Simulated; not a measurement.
**The substitutional impurity Cs_Ca in CaO (Fm-3m) at charge +1**

How does the lattice of CaO (Fm-3m) respond to Cs_Ca at charge +1, and which states lie at the filling edge? The model is a cell of 54 host atoms with 1 Ca taken out and 1 Cs put in.

Main program and level: unnamed code; plane-wave PAW DFT, r2SCAN; relaxation and single points of a defect supercell at fixed charge in a uniform background.

## 1. The starting structure

The cell holds 54 atoms: 26 Ca, 27 O and 1 Cs. Cell: a = 10.173 Å, b = 10.173 Å, c = 10.173 Å, α = 60.0°, β = 60.0°, γ = 60.0°. It derives from CaO (space group Fm-3m). Nearest the centre at fractional (0.667, 0.667, 0.333): Cs51 at 0.00 Å, O28 at 2.40 Å, O44 at 2.40 Å, O32 at 2.40 Å, O34 at 2.40 Å, O46 at 2.40 Å, O50 at 2.40 Å, Ca21 at 3.39 Å. The cell carries charge +1.

Screening for the image-charge correction: ε∞ = 3.85, ε0 = 16.67, computed on the host (DFPT, PBEsol, on the r2SCAN cell), and a cell off the functional's own equilibrium shifts the ionic part.

The cell's shortest repeat is 10.2 Å.

The run is spin-polarised, with the moment locked to 2 μB.

## 2. Relaxing the atoms, r2SCAN

Random displacements of about 0.05 Å break the site symmetry at the start, so that the relaxation can reach a distorted minimum if there is one. Forces are taken at one point at (¼, ¼, ¼). The cell holds 1 electron fewer than the neutral one, with a uniform background that keeps it neutral on the whole. The moment is locked at 2 μB to get this spin state; other moments, where tried, are runs of their own.

qp1_M2.relax/input.yaml reads:

```yaml
crystal:
  lattice:
    - [0.0, 7.19307716, 7.19307716]
    - [7.19307716, 0.0, 7.19307716]
    - [7.19307716, 7.19307716, 0.0]
  atoms:
    - { symbol: Ca, position: [0.0, 0.0, 0.0] }
    - { symbol: O, position: [0.16666667, 0.16666667, 0.16666667] }
    - { symbol: Ca, position: [0.0, 0.0, 0.33333333] }
    - { symbol: O, position: [0.16666667, 0.16666667, 0.5] }
    - { symbol: Ca, position: [0.0, 0.0, 0.66666667] }
    - { symbol: O, position: [0.16666667, 0.16666667, 0.83333333] }
    - { symbol: Ca, position: [0.0, 0.33333333, 0.0] }
    - { symbol: O, position: [0.16666667, 0.5, 0.16666667] }
    - { symbol: Ca, position: [0.0, 0.33333333, 0.33333333] }
    - { symbol: O, position: [0.16666667, 0.5, 0.5] }
    - { symbol: Ca, position: [0.0, 0.33333333, 0.66666667] }
    - { symbol: O, position: [0.16666667, 0.5, 0.83333333] }
    - { symbol: Ca, position: [0.0, 0.66666667, 0.0] }
    - { symbol: O, position: [0.16666667, 0.83333333, 0.16666667] }
    - { symbol: Ca, position: [0.0, 0.66666667, 0.33333333] }
    - { symbol: O, position: [0.16666667, 0.83333333, 0.5] }
    - { symbol: Ca, position: [0.0, 0.66666667, 0.66666667] }
    - { symbol: O, position: [0.16666667, 0.83333333, 0.83333333] }
    - { symbol: Ca, position: [0.33333333, 0.0, 0.0] }
    - { symbol: O, position: [0.5, 0.16666667, 0.16666667] }
    - { symbol: Ca, position: [0.33333333, 0.0, 0.33333333] }
    - { symbol: O, position: [0.5, 0.16666667, 0.5] }
    - { symbol: Ca, position: [0.33333333, 0.0, 0.66666667] }
    - { symbol: O, position: [0.5, 0.16666667, 0.83333333] }
    - { symbol: Ca, position: [0.33333333, 0.33333333, 0.0] }
    - { symbol: O, position: [0.5, 0.5, 0.16666667] }
    - { symbol: Ca, position: [0.33333333, 0.33333333, 0.33333333] }
    - { symbol: O, position: [0.5, 0.5, 0.5] }
    - { symbol: Ca, position: [0.33333333, 0.33333333, 0.66666667] }
    - { symbol: O, position: [0.5, 0.5, 0.83333333] }
    - { symbol: Ca, position: [0.33333333, 0.66666667, 0.0] }
    - { symbol: O, position: [0.5, 0.83333333, 0.16666667] }
    - { symbol: Ca, position: [0.33333333, 0.66666667, 0.33333333] }
    - { symbol: O, position: [0.5, 0.83333333, 0.5] }
    - { symbol: Ca, position: [0.33333333, 0.66666667, 0.66666667] }
    - { symbol: O, position: [0.5, 0.83333333, 0.83333333] }
    - { symbol: Ca, position: [0.66666667, 0.0, 0.0] }
    - { symbol: O, position: [0.83333333, 0.16666667, 0.16666667] }
    - { symbol: Ca, position: [0.66666667, 0.0, 0.33333333] }
    - { symbol: O, position: [0.83333333, 0.16666667, 0.5] }
    - { symbol: Ca, position: [0.66666667, 0.0, 0.66666667] }
    - { symbol: O, position: [0.83333333, 0.16666667, 0.83333333] }
    - { symbol: Ca, position: [0.66666667, 0.33333333, 0.0] }
    - { symbol: O, position: [0.83333333, 0.5, 0.16666667] }
    - { symbol: Ca, position: [0.66666667, 0.33333333, 0.33333333] }
    - { symbol: O, position: [0.83333333, 0.5, 0.5] }
    - { symbol: Ca, position: [0.66666667, 0.33333333, 0.66666667] }
    - { symbol: O, position: [0.83333333, 0.5, 0.83333333] }
    - { symbol: Ca, position: [0.66666667, 0.66666667, 0.0] }
    - { symbol: O, position: [0.83333333, 0.83333333, 0.16666667] }
    - { symbol: Cs, position: [0.66666667, 0.66666667, 0.33333333] }
    - { symbol: O, position: [0.83333333, 0.83333333, 0.5] }
    - { symbol: Ca, position: [0.66666667, 0.66666667, 0.66666667] }
    - { symbol: O, position: [0.83333333, 0.83333333, 0.83333333] }
  host:
    repeats: [3, 3, 3]
    atoms:
      - { symbol: Ca, position: [0.0, 0.0, 0.0] }
      - { symbol: O, position: [0.5, 0.5, 0.5] }
total_charge: 1
basis:
  ecutwfc: 500
  xc_grid: 2
hamiltonian:
  xc: r2scan
  pseudopotentials: { kind: paw, paw: { folder: soft_1 } }
kpoints:
  mp_grid: { grid: [1, 1, 1], shift: [0.25, 0.25, 0.25] }
magnetization:
  spin_polarized: true
  initial_magnetization: 2
  spin_locking: { lock_magnetization: hard }
scf:
  occupations: { method: fixed }
  max_iter: 100
output:
  forces: true
  charged_corrections:
    epsilon: 3.85
    static_epsilon: 16.67
    defect_position: [0.666667, 0.666667, 0.333333]
relax:
  f_tol: 0.02
  max_steps: 80
  random_displacement: { amplitude: 0.05, seed: 9326 }
checkpoint:
  write: "../qp1_M2.relax.run"
  compress: false
  write_wavefunctions: true
  write_every: 100000
```

Started as:

```console
dft run input.yaml --threads 4 --pin off --max-ram 15073MiB --backend cpu --events-out ev --progress --plain --runs-dir out
```

Numbers of over 12 decimals in the logs are rounded to 6 here.

What it wrote:

```text
[... repeated set-up lines and file paths are left out, and long positions are rounded to six places ...]
Warning: This run holds its total moment fixed (magnetization.spin_locking.lock_magnetization: hard) and mixes its density by anderson or broyden (scf.mixing.algorithm, typed or taken by auto). [...]
Engine: dft, aarch64-unknown-linux-gnu
Pseudopotentials: kind: paw
Pseudopotential: Ca, paw, valence charge 10, recommended cutoff 500 eV (meta_gga), soft_1/Ca.paw
Pseudopotential: O, paw, valence charge 6, recommended cutoff 500 eV (meta_gga), soft_1/O.paw
Pseudopotential: Cs, paw, valence charge 9, recommended cutoff 500 eV (meta_gga), soft_1/Cs.paw
Functional definition: r2SCAN
  parameter k0 = 0.174
  parameter k1 = 0.065
  parameter a1 = 4.9479
  exchange = r2scan_x(k0 = k0, k1 = k1, a1 = a1)
  correlation = r2scan_c
Crystal: 54 atoms, lattice volume = 744.345 Å³
Basis set: ecut = 500 eV, 18883 PW (Γ), exchange–correlation on 150×150×150 points (8 copies of the dense FFT grid, shifted against one another)
Bands: 270, of which v1, the nominal top of the filled ones, is band 215 counted from 1 (214 counted from 0)
Symmetry: 1 space group operations
k-points: 1
Non-local potential: Ca, projectors of the file, l = 0: 3, l = 1: 2, l = 2: 2
Non-local potential: O, projectors of the file, l = 0: 2, l = 1: 2, l = 2: 1
Non-local potential: Cs, projectors of the file, l = 0: 3, l = 1: 2, l = 2: 2, l = 3: 2
PAW form: soft (Blöchl's): semilocal exchange-correlation on the pseudo side does not see the compensation charge
PAW frozen core: Ca, regenerated for the run's functional (the file was generated under x = pbe(κ = 0.804, μ = 0.219515), c = pbe(β = 0.066725))
PAW frozen core: O, regenerated for the run's functional (the file was generated under x = pbe(κ = 0.804, μ = 0.219515), c = pbe(β = 0.066725))
PAW frozen core: Cs, regenerated for the run's functional (the file was generated under x = pbe(κ = 0.804, μ = 0.219515), c = pbe(β = 0.066725))
PAW one-centre angular grid: Ca, 302 points (default); XC on 160 Gauss nodes
PAW one-centre angular grid: O, 302 points (default); XC on 160 Gauss nodes
PAW one-centre angular grid: Cs, 302 points (default); XC on 160 Gauss nodes
Initial density: superposition of atomic densities (chi_scale 0.1, normalization cell, long waves kept (reshape's long-wave potential 0.02 eV rms))
Starting moments: Σ|m| = 2 μB on 54 of 54 sites
Initial wavefunctions: pseudopotential atomic-orbital guess
Functional: x = r2scan, c = r2scan; τ floored in thin density (d = 2e-4 eV/Å³)
SCF iter   1: F=—  HF=-68506.876702 eV  |F-HF|=—  |Δ(HF+E_count)|=         —  Δρ=4.60e-2 (↑4.09e-2 ↓4.60e-2)  dr2=4.78e1  dr2_τ=3.34e-1  dr2_m=6.06e-1  M=2.000 μB ∫|m|=2.158 μB  β_m=1.20  ethr=3.10e-3  ⟨swp⟩=5.0  Hψ=1662  notcnv=0  defer=108
preconditioner: auto → Resta (q_TF=auto, 2.490 Å⁻¹)  ε∞=3.1  [insulator: Δε(μ)=0.088 eV  Ē_g=18.282 eV  n_scr=180 (ndim 8)  ℏωp=26.5 eV  f_vac=0.000  ε∞_Penn≈3.1]
spin=Collinear: Resta preconditioning applied to the charge; magnetization (m = ρ↑ − ρ↓) channel mixes plain (no charge-response kernel on spin).
SCF iter   2: F=—  HF=-68502.174118 eV  |F-HF|=—  |Δ(HF+E_count)|=    4.70e0  Δρ=1.96e-2 (↑1.96e-2 ↓1.94e-2)  dr2=1.19e1  dr2_τ=1.96e-1  dr2_m=5.97e-3  M=2.000 μB ∫|m|=2.270 μB  β_m=1.20  ethr=3.10e-3  ⟨swp⟩=4.0  Hψ=924  notcnv=0  defer=108  κ⁻¹=1.0e0(r=1)
SCF iter   3: F=—  HF=-68501.885336 eV  |F-HF|=—  |Δ(HF+E_count)|=   2.89e-1  Δρ=2.20e-2 (↑1.20e-2 ↓2.20e-2)  dr2=7.71e0  dr2_τ=1.15e-1  dr2_m=6.03e-1  M=2.000 μB ∫|m|=2.352 μB  β_m=1.20  ethr=2.76e-3  ⟨swp⟩=3.0  Hψ=870  notcnv=0  defer=108  κ⁻¹=1.9e-1(r=2)
SCF iter   4: F=—  HF=-68502.207419 eV  |F-HF|=—  |Δ(HF+E_count)|=   3.22e-1  Δρ=1.36e-2 (↑1.04e-2 ↓1.36e-2)  dr2=4.61e0  dr2_τ=4.31e-2  dr2_m=8.23e-2  M=2.000 μB ∫|m|=2.308 μB  β_m=1.20  ethr=1.79e-3  ⟨swp⟩=3.0  Hψ=689  notcnv=0  defer=106  κ⁻¹=2.1e-2(r=3)
SCF iter   5: F=—  HF=-68503.111405 eV  |F-HF|=—  |Δ(HF+E_count)|=   9.04e-1  Δρ=2.50e-2 (↑5.92e-3 ↓2.50e-2)  dr2=5.83e0  dr2_τ=1.45e-1  dr2_m=1.05e0  M=2.000 μB ∫|m|=2.423 μB  β_m=1.20  ethr=1.07e-3  ⟨swp⟩=3.0  Hψ=904  notcnv=0  defer=105  κ⁻¹=3.7e-3(r=4)
SCF iter   6: F=—  HF=-68503.021944 eV  |F-HF|=—  |Δ(HF+E_count)|=   8.95e-2  Δρ=1.50e-2 (↑3.27e-3 ↓1.50e-2)  dr2=2.13e0  dr2_τ=4.05e-2  dr2_m=3.76e-1  M=2.000 μB ∫|m|=2.325 μB  β_m=1.20  ethr=1.07e-3  ⟨swp⟩=2.0  Hψ=778  notcnv=0  defer=104  κ⁻¹=2.5e-3(r=5)
SCF iter   7: F=—  HF=-68503.002788 eV  |F-HF|=—  |Δ(HF+E_count)|=   1.92e-2  Δρ=1.08e-2 (↑2.25e-3 ↓1.08e-2)  dr2=1.08e0  dr2_τ=2.12e-2  dr2_m=2.01e-1  M=2.000 μB ∫|m|=2.298 μB  β_m=1.20  ethr=4.95e-4  ⟨swp⟩=2.0  Hψ=702  notcnv=0  defer=105  κ⁻¹=2.2e-3(r=6)
SCF iter   8: F=—  HF=-68503.035692 eV  |F-HF|=—  |Δ(HF+E_count)|=   3.29e-2  Δρ=7.11e-3 (↑1.62e-3 ↓7.11e-3)  dr2=4.82e-1  dr2_τ=8.17e-3  dr2_m=7.94e-2  M=2.000 μB ∫|m|=2.274 μB  β_m=1.20  ethr=2.52e-4  ⟨swp⟩=2.0  Hψ=557  notcnv=0  defer=106  κ⁻¹=1.8e-3(r=7)
SCF iter   9: F=—  HF=-68503.036357 eV  |F-HF|=—  |Δ(HF+E_count)|=   6.65e-4  Δρ=5.84e-3 (↑1.55e-3 ↓5.84e-3)  dr2=3.48e-1  dr2_τ=5.43e-3  dr2_m=4.87e-2  M=2.000 μB ∫|m|=2.274 μB  β_m=1.20  ethr=1.12e-4  ⟨swp⟩=1.0  Hψ=444  notcnv=0  defer=103  κ⁻¹=3.6e-5(r=8)
SCF iter  10: F=—  HF=-68503.044482 eV  |F-HF|=—  |Δ(HF+E_count)|=   8.13e-3  Δρ=7.36e-3 (↑1.53e-3 ↓7.36e-3)  dr2=5.36e-1  dr2_τ=8.88e-3  dr2_m=8.20e-2  M=2.000 μB ∫|m|=2.278 μB  β_m=1.20  ethr=8.09e-5  ⟨swp⟩=1.5  Hψ=508  notcnv=0  defer=102  κ⁻¹=3.1e-5(r=8)
SCF iter  11: F=—  HF=-68503.033441 eV  |F-HF|=—  |Δ(HF+E_count)|=   1.10e-2  Δρ=1.50e-3 (↑1.36e-3 ↓1.50e-3)  dr2=3.48e-2  dr2_τ=6.13e-4  dr2_m=1.37e-3  M=2.000 μB ∫|m|=2.280 μB  β_m=1.20  ethr=8.09e-5  ⟨swp⟩=2.0  Hψ=789  notcnv=0  defer=106  κ⁻¹=3.3e-5(r=8)
SCF iter  12: F=—  HF=-68503.036221 eV  |F-HF|=—  |Δ(HF+E_count)|=   2.78e-3  Δρ=6.10e-4 (↑5.58e-4 ↓6.10e-4)  dr2=5.70e-3  dr2_τ=1.05e-4  dr2_m=3.41e-4  M=2.000 μB ∫|m|=2.278 μB  β_m=1.20  ethr=8.10e-6  ⟨swp⟩=2.0  Hψ=889  notcnv=0  defer=106  κ⁻¹=2.3e-5(r=8)
SCF iter  13: F=—  HF=-68503.038866 eV  |F-HF|=—  |Δ(HF+E_count)|=   2.64e-3  Δρ=9.50e-4 (↑1.64e-4 ↓9.50e-4)  dr2=8.41e-3  dr2_τ=1.56e-4  dr2_m=1.46e-3  M=2.000 μB ∫|m|=2.277 μB  β_m=1.20  ethr=1.33e-6  ⟨swp⟩=2.0  Hψ=877  notcnv=0  defer=106  κ⁻¹=3.2e-5(r=8)
SCF iter  14: F=—  HF=-68503.038933 eV  |F-HF|=—  |Δ(HF+E_count)|=   6.71e-5  Δρ=2.22e-4 (↑1.13e-4 ↓2.22e-4)  dr2=5.07e-4  dr2_τ=1.18e-5  dr2_m=5.78e-5  M=2.000 μB ∫|m|=2.277 μB  β_m=1.20  ethr=1.33e-6  ⟨swp⟩=1.5  Hψ=446  notcnv=0  defer=106  κ⁻¹=8.6e-6(r=8)
[...]
SCF iter  11: F=—  HF=-68504.866344 eV  |F-HF|=—  |Δ(HF+E_count)|=   1.43e-3  Δρ=1.76e-5 (↑6.52e-6 ↓1.76e-5)  dr2=2.90e-6  dr2_τ=6.07e-8  dr2_m=4.24e-7  M=2.000 μB ∫|m|=2.336 μB  β_m=1.20  ethr=5.61e-9  ⟨swp⟩=2.0  Hψ=527  notcnv=0  defer=96  κ⁻¹=1.4e-6(r=8)
SCF iter  12: F=—  HF=-68504.866345 eV  |F-HF|=—  |Δ(HF+E_count)|=   2.01e-7  Δρ=1.83e-5 (↑4.09e-6 ↓1.83e-5)  dr2=3.25e-6  dr2_τ=5.94e-8  dr2_m=5.05e-7  M=2.000 μB ∫|m|=2.336 μB  β_m=1.20  ethr=6.75e-10  ⟨swp⟩=1.5  Hψ=541  notcnv=0  defer=96  κ⁻¹=1.9e-6(r=8)
SCF iter  13: F=—  HF=-68504.866345 eV  |F-HF|=—  |Δ(HF+E_count)|=   2.45e-8  Δρ=3.47e-6 (↑2.90e-6 ↓3.47e-6)  dr2=1.39e-7  dr2_τ=4.68e-9  dr2_m=8.86e-9  M=2.000 μB ∫|m|=2.336 μB  β_m=1.20  ethr=6.75e-10  ⟨swp⟩=1.5  Hψ=540  notcnv=0  defer=96  κ⁻¹=9.7e-7(r=8)
SCF iter  14: F=—  HF=-68504.866345 eV  |F-HF|=—  |Δ(HF+E_count)|=   4.66e-8  Δρ=3.99e-6 (↑1.73e-6 ↓3.99e-6)  dr2=1.61e-7  dr2_τ=3.10e-9  dr2_m=1.98e-8  M=2.000 μB ∫|m|=2.336 μB  β_m=1.20  ethr=2.33e-11  ⟨swp⟩=3.0  Hψ=1198  notcnv=0  κ⁻¹=1.8e-6(r=8)
SCF iter  15: F=—  HF=-68504.866345 eV  |F-HF|=—  |Δ(HF+E_count)|=   2.35e-8  Δρ=1.57e-6 (↑4.77e-7 ↓1.57e-6)  dr2=2.84e-8  dr2_τ=5.11e-10  dr2_m=3.64e-9  M=2.000 μB ∫|m|=2.336 μB  β_m=1.20  ethr=2.33e-11  ⟨swp⟩=1.5  Hψ=1291  notcnv=0  κ⁻¹=2.2e-7(r=8)
SCF iter  16: F=—  HF=-68504.866345 eV  |F-HF|=—  |Δ(HF+E_count)|=   1.15e-9  Δρ=1.53e-6 (↑2.42e-7 ↓1.53e-6)  dr2=2.37e-8  dr2_τ=4.27e-10  dr2_m=3.90e-9  M=2.000 μB ∫|m|=2.336 μB  β_m=1.20  ethr=6.61e-12  ⟨swp⟩=2.0  Hψ=926  notcnv=0  κ⁻¹=7.7e-7(r=8)
SCF iter  17: F=-68504.866345 eV  HF=-68504.866345 eV  |F-HF|=3.09e-9  |Δ(HF+E_count)|=  1.02e-10  Δρ=6.41e-7 (↑1.42e-7 ↓6.41e-7)  dr2=4.54e-9  dr2_τ=8.17e-11  dr2_m=6.54e-10  M=2.000 μB ∫|m|=2.336 μB  ethr=5.52e-12  ⟨swp⟩=2.0  Hψ=945  notcnv=0
SCF 6 converged in 17 iterations: F = -68504.866345 eV  dr2 = 4.54e-9
relax step   6: F+E_penalty+E_count = -68504.86634461 eV  Δ(F+E_penalty+E_count) = -2.839e-3 eV  max|allowed force component| = 1.746e-2 eV/Å  Δτ_max = 0.0166 Å  (17 SCF iters, accepted)
NSCF: frozen V_eff on 1 k-points
the band table was solved once a step of the walk had ended and its energy, with any forces and stress, was formed, with the checks that follow a solve (2474 applications of the Hamiltonian). They found nothing against the state; [...]
iter 1 solved again at ethr=1.00e-12 eV; its pass at ethr=3.10e-3 eV (dr2=4.31e-9 eV) is discarded
SCF iter   1: F=—  HF=-68504.866345 eV  |F-HF|=—  |Δ(HF+E_count)|=         —  Δρ=6.42e-7 (↑1.41e-7 ↓6.42e-7)  dr2=4.53e-9  dr2_τ=8.20e-11  dr2_m=6.60e-10  M=2.000 μB ∫|m|=2.336 μB  β_m=1.20  ethr=1.00e-12  ⟨swp⟩=2.0  Hψ=1931  notcnv=0
SCF iter   2: F=-68504.866345 eV  HF=-68504.866345 eV  |F-HF|=2.91e-10  |Δ(HF+E_count)|=  4.07e-10  Δρ=2.43e-7 (↑1.88e-7 ↓2.43e-7)  dr2=3.37e-10  dr2_τ=3.98e-11  dr2_m=2.10e-10  M=2.000 μB ∫|m|=2.336 μB  ethr=1.00e-12  ⟨swp⟩=2.0  Hψ=926  notcnv=0
SCF 7 converged in 2 iterations: F = -68504.866345 eV  dr2 = 3.37e-10
NSCF: frozen V_eff on 1 k-points
the band table was solved once a step of the walk had ended and its energy, with any forces and stress, was formed, with the checks that follow a solve (1786 applications of the Hamiltonian). They found nothing against the state; [...]
SCF converged after 2 iterations
Stability not checked: this state was not tested for a lower state beside it, because the mixer in use, unlike msr1, does not test its closes by its own steps (another_mixer; see scf.mixing.algorithm and scf.lower_state_search)
Magnetization: 2.0000 μB (216.0000 up, 214.0000 down)
Absolute magnetization: 2.3367 μB (∫|ρ↑−ρ↓|, with the PAW one-centre terms)
Spin contamination: 0.0130 ħ² per cell (⟨S²⟩ above its minimum at these occupations)
Per-site moments (μB) at R_I (Å): [(0.00539365, 0.925295), (0.00767235, 0.974412), (-0.000125036, 0.988537), [... 51 left out ...]
Free energy (F): -68504.866345 eV
Harris-Foulkes:  -68504.866345 eV  (|F-HF|=2.91e-10)
Internal energy: -68504.866345 eV  (E = F + TS)
E sigma→0 (E₀):  -68504.866345 eV
Fermi energy:    7.937530 (↑ 7.511767, ↓ 7.937530) eV
--- Per-component energies (eV) ---
  E_band       = -2861.368679
  E_kinetic    = 11409.910880
  E_local      = -23573.713877  (includes V_loc(G=0)·N_el)
  E_nonlocal   = 3748.936082
  E_hartree    = 7884.401679
  E_xc         = -5439.980204
  E_vxc        = -7657.728151  (∫ρ·V_xc dr)
  E_paw        = -32180.530468  (= ΣΔE_a)
  E_vpaw       = -3025.525436  (= ΣTr[D̂ρ^β])
  E_aug_tail   = 0.007182  (compensation charges beyond the density's cutoff)
  E_vtau       = 467.941275  (kinetic-family band-sum trace: ∫τ·v_τ [+ j·A + Jᵃ·Aᵃ] dr)
  E_ewald      = -30347.347784
  E_core_change = -6.549834  (= ΣΔE_core)
  E_smearing   = -0.000000  (= −TS)
  E_closure    = -0.000000  (closes the sum)
  E_deformation_potential = 19.574145  (in the stress; not in F)
  Σ components = -68504.866345   (vs F -68504.866345, Δ=0.00e0)
--- Forces (eV/Å), atoms counted from 1 ---
  atom   1  Ca     0.00109778     0.00059468     0.00451932
  atom   2  O     -0.00440779     0.00236553    -0.00291849
  [... 25 atoms left out ...]
  atom  28  O     -0.00835821    -0.01152259     0.01020662
  [... 3 atoms left out ...]
  atom  32  O     -0.00160895     0.00549365    -0.00998585
  atom  33  Ca    -0.00168698    -0.00335117    -0.00471018
  atom  34  O      0.00554830     0.01159610     0.01769807
  atom  35  Ca     0.00331499     0.00153334    -0.00463256
  [... 8 atoms left out ...]
  atom  44  O      0.00389811    -0.00729909    -0.00402977
  atom  45  Ca     0.00309602     0.00026254     0.00269205
  atom  46  O      0.00764784    -0.00532606     0.01066921
  [... 3 atoms left out ...]
  atom  50  O      0.01437991     0.01426319    -0.00361771
  atom  51  Cs     0.00129772     0.00068046    -0.00376244
  [... 3 atoms left out ...]
  max |Σ_I F_I| component: 2.13e-2 eV/Å
--- Charged-cell corrections in eV (Makov–Payne, q = +1.000 e, ε = 16.670) ---
  F (periodic)     = -68504.866345  (uncorrected; the corrections below are reported, never added to it)
  E_corr1          = +0.137647  (monopole, q²α_M/2εL)
  F Makov-Payne    = -68504.728697  (F + E_corr1; no measured alignment; for a localised charge, not one spread in a band: unchecked)
  no potential alignment in this run, which stands beside a crystal: run the host's input off dft write-host-input, and read the two finished runs by dft place-levels (neither reads a slab, a wire or a sheet, whose cell leaves a vacuum)
--- Band table (eV) ---
  k-point 0 ↑: bands = ["-31.4018", "-31.3725", "-31.3701", "-31.3684", [... 262 left out ...] "16.1028", "16.1050", "16.1523", "16.1525"]
  k-point 0 ↓: bands = ["-31.4054", "-31.3765", "-31.3740", "-31.3723", [... 262 left out ...] "16.1175", "16.1203", "16.1642", "16.1646"]
--- Relaxed structure (6 steps of the walk, 5 accepted, 0 SCFs on fresh bases) ---
  F+E_penalty+E_count = -68504.86634461 eV   max|allowed force component| = 1.746e-2 eV/Å
  atoms:
    - { symbol: Ca, position: [0.003521, 0.002376, -0.002662] }
    - { symbol: O, position: [0.166919, 0.166388, 0.166574] }
    [... 25 atoms left out ...]
    - { symbol: O, position: [0.487158, 0.485833, 0.516379] }
    [... 3 atoms left out ...]
    - { symbol: O, position: [0.487342, 0.849281, 0.152779] }
    - { symbol: Ca, position: [0.329593, 0.666671, 0.333641] }
    - { symbol: O, position: [0.484890, 0.845781, 0.512819] }
    - { symbol: Ca, position: [0.328927, 0.665942, 0.671670] }
    [... 8 atoms left out ...]
    - { symbol: O, position: [0.849720, 0.486488, 0.153550] }
    - { symbol: Ca, position: [0.667417, 0.328258, 0.333966] }
    - { symbol: O, position: [0.847397, 0.483337, 0.513525] }
    [... 3 atoms left out ...]
    - { symbol: O, position: [0.847461, 0.846621, 0.150042] }
    - { symbol: Cs, position: [0.667385, 0.666190, 0.333093] }
    [... 3 atoms left out ...]
```

Run time: 5 min. Hardware: 4 threads of Arm Neoverse V2, shared host; peak memory 3.2 GiB; 20 min of CPU time.

Relaxation path:

| step | energy less that of the first step (eV) | largest force component (eV/Å) |
| --- | --- | --- |
| 1 | 0.0000 | 2.2014 |
| 2 | -1.5881 | 0.7557 |
| 3 | -1.7975 | 0.3020 |
| 4 | -1.8244 | 0.0572 |
| 5 | -1.8211 | 0.0944 |
| 6 | -1.8273 | 0.0175 |

Relaxation step 5 was tried and not accepted.

The atoms that moved most (Å, from the sites as typed, ahead of the random displacement, the mean shift of all atoms taken out):

| atom | dx | dy | dz | length |
| --- | --- | --- | --- | --- |
| O28 | 0.020 | 0.021 | -0.196 | 0.199 |
| O50 | -0.020 | -0.022 | 0.195 | 0.197 |
| O32 | 0.018 | -0.195 | 0.021 | 0.197 |
| O46 | -0.019 | 0.194 | -0.021 | 0.197 |
| O44 | -0.188 | 0.020 | 0.018 | 0.190 |
| O34 | 0.185 | -0.020 | -0.021 | 0.188 |
| Ca37 | 0.000 | -0.037 | 0.037 | 0.052 |
| Ca9 | -0.035 | 0.039 | -0.001 | 0.052 |

The largest force component ends at 0.0175 eV/Å, within the tolerance of 0.02 eV/Å. The energy fell by 1.83 eV, counted from the randomly displaced start.

Neighbours of Cs51 at the end:

| atom | distance (Å) |
| --- | --- |
| O44 | 2.584 |
| O34 | 2.585 |
| O32 | 2.592 |
| O46 | 2.593 |
| O50 | 2.593 |
| O28 | 2.594 |
| Ca33 | 3.431 |
| Ca49 | 3.431 |
| Ca15 | 3.433 |
| Ca45 | 3.433 |
| Ca39 | 3.433 |
| Ca53 | 3.434 |
| Ca13 | 3.442 |
| Ca47 | 3.442 |
| Ca9 | 3.442 |
| Ca37 | 3.443 |

[end of part 1 of 2]

[Logs are printed without paths, hosts, clocks, repeated set-up lines and the standing remarks that a program may print on its own settings, such as how far it seeks lower states.]

[Hosts, paths, dates, database ids (printed as entryN), source tags and the programs' standing remarks are cut or masked in the printed files.]

[A defect's name tells the site on which it was built; relaxed atoms can leave that site.]

[For some hosts the program warned that the k-mesh of the response run may be too coarse for force constants and the static dielectric constant; such warnings are not shown here.]
